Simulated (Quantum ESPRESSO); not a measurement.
System: SiC (Moissanite), space group P6_3mc.

```
Si C
1.0
     3.05401    0.00000    0.00000
    -1.52701    2.64485    0.00000
     0.00000    0.00000    5.01218
Si C
2 2
Direct
  0.33333 0.66667 0.00460
  0.66667 0.33333 0.50460
  0.33333 0.66667 0.38040
  0.66667 0.33333 0.88040
```

Level of theory: DFT LDA, scalar-relativistic, plane waves, PseudoDojo norm-conserving pseudopotentials, in Quantum ESPRESSO 7.5. Settings: cutoff 90 Ry, 9×9×6 k-mesh, fixed occupations, acoustic sum rule “crystal”.

Q: What does the calculation give for the static dielectric tensor (ions relaxed, fixed cell)?

With one main axis (hexagonal system), two principal values must be equal and the third, along that axis, is free. The principal values of the static dielectric tensor (ions relaxed, fixed cell) are 10.14, 10.14 and 11.23.

Static dielectric tensor (ions relaxed, fixed cell):

```
10.14  0.00  0.00
 0.00 10.14  0.00
 0.00  0.00 11.23
```

Measured cost of this study's runs, whether or not they are used above (LDA, SiC, 4 atoms, k-mesh 9×9×6, cutoff 90 Ry), on shared hosts:

| program | run | hardware | wall time |
| --- | --- | --- | --- |
| Quantum ESPRESSO's pw.x | SCF | 8 MPI ranks of Arm Neoverse V1 | 8.5 s |
| Quantum ESPRESSO's ph.x | phonons by linear response | 8 MPI ranks of Arm Neoverse V1 | 2.3 min |
| Quantum ESPRESSO's dynmat.x | zone-centre modes, IR and Raman | 1 thread of Arm Neoverse V1 | 0.46 s |

Each time is that of one step. Some steps read the files of earlier runs, which need not all be listed here.

[Host names and launcher messages were left out of these logs when they were recorded.]

[Logs are printed without paths, hosts, clocks, repeated set-up lines and the standing remarks that a program may print on its own settings, such as how far it seeks lower states.]

[Hosts, paths, dates, database ids (printed as entryN), source tags and the programs' standing remarks are cut or masked in the printed files.]
